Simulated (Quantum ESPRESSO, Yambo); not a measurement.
An input for Yambo 5.3.0 (LiCl (Fm-3m)):

```
HF_and_locXC
gw0
dyson
ppa
em1d
rim_cut
RandQpts= 1000000
RandGvec= 1 RL
EXXRLvcs= 66 Ry
VXCRLvcs= 264 Ry
Chimod= "HARTREE"
% BndsRnXp
 1 | 146 |
%
NGsBlkXp= 15.5 Ry
% LongDrXp
 1 | 1 | 1 |
%
% GbndRnge
 1 | 146 |
%
DysSolver= "n"
ExtendOut
PPAPntXp= 27.21138 eV
% QPkrange
 1 | 8 | 3 | 9 |
%
```

```sh
OMP_NUM_THREADS=1 mpirun -n 4 yambo -F gw2.in -J gw2,gw1_W -C gw2 > gw2.log
```

The stored states that it reads are on a 4×4×4 mesh. It takes space group Fm-3m (No. 225, cubic). The conventional cell has a = 5.143 Å, b = 5.143 Å, c = 5.143 Å, α = 90.00°, β = 90.00°, γ = 90.00°. Nearest to Li lie 6 Cl at 2.57 Å. Cl has 6 Li at 2.57 Å nearest. Farther neighbours and most contacts between anions are not listed.

Question: How long will it take on 4 MPI ranks of Intel Xeon Platinum 8259CL at 2.50GHz (Skylake/Cascade Lake), shared host, and how much memory?

It took 9.5 min; on shared hardware allow 4.7 min to 19 min. Peak host memory was 1.3 GiB.

The screening grows as filled bands × empty bands × pairs of k points, times the square of the screening basis for the matrix.

[Paths, hosts, dates, memory and timing lines, banners, echoed tables and standing remarks are left out of the program output.]

[Logs are printed without paths, hosts, clocks, repeated set-up lines and the standing remarks that a program may print on its own settings, such as how far it seeks lower states.]

[Runs of the session that timed out or met a known fault of the program may be left out.]

[Hosts, paths, dates, database ids (printed as entryN), source tags and the programs' standing remarks are cut or masked in the printed files.]

[This study's Quantum ESPRESSO runs used version 7.5.]
